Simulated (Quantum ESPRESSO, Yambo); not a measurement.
Two runs on BAs (F-43m).

```xyz
2
Lattice="0.0000 2.3885 2.3885 2.3885 0.0000 2.3885 2.3885 2.3885 0.0000" Properties=species:S:1:pos:R:3 pbc="T T T"
B     0.0000    0.0000    0.0000
As    1.1942    1.1942    1.1942
```

The cell and positions come from the Crystallography Open Database and are kept as given unless a step says otherwise.

The first (Yambo, G0W0 on PBE, norm-conserving files, 4×4×4 mesh, 70 bands, screening to 129.3 eV, Godby-Needs plasmon pole) moved the gap on the mesh from 1.45 eV to 2.28 eV.

What gap does the second give (Yambo, evGW0 on PBE, norm-conserving files, 4×4×4 mesh, 70 bands, screening to 129.3 eV, Godby-Needs plasmon pole, carried to self-consistency)?

2.37 eV, that is +0.10 eV from the first. Updating the levels in G widens the gap a little.

A denser mesh or path gives a starting gap of 1.21 eV: the GW mesh misses a band edge, so its gaps are not the fundamental one.

The 4×4×4 mesh is coarse for this cell, which bears on the long-range parts of exchange and screening.

Measured cost of this study's runs, whether or not they are used above (PBE, BAs, 2 atoms, cutoff 76 Ry), all on 4 MPI ranks of Arm Neoverse V1, shared host:

| program | run | k-mesh | bands | wall time |
| --- | --- | --- | --- | --- |
| Quantum ESPRESSO's pw.x | SCF | 8×8×8 | – | 4.6 s |
| Quantum ESPRESSO's pw.x | states at fixed density | 4×4×4 | 70 | 2.8 s |

Each time is that of one step. Some steps read the files of earlier runs, which need not all be listed here.

[Paths, hosts, dates, memory and timing lines, banners, echoed tables and standing remarks are left out of the program output.]

[Logs are printed without paths, hosts, clocks, repeated set-up lines and the standing remarks that a program may print on its own settings, such as how far it seeks lower states.]

[Runs of the session that timed out or met a known fault of the program may be left out.]

[Hosts, paths, dates, database ids (printed as entryN), source tags and the programs' standing remarks are cut or masked in the printed files.]

[This study's Quantum ESPRESSO runs used version 7.5.]
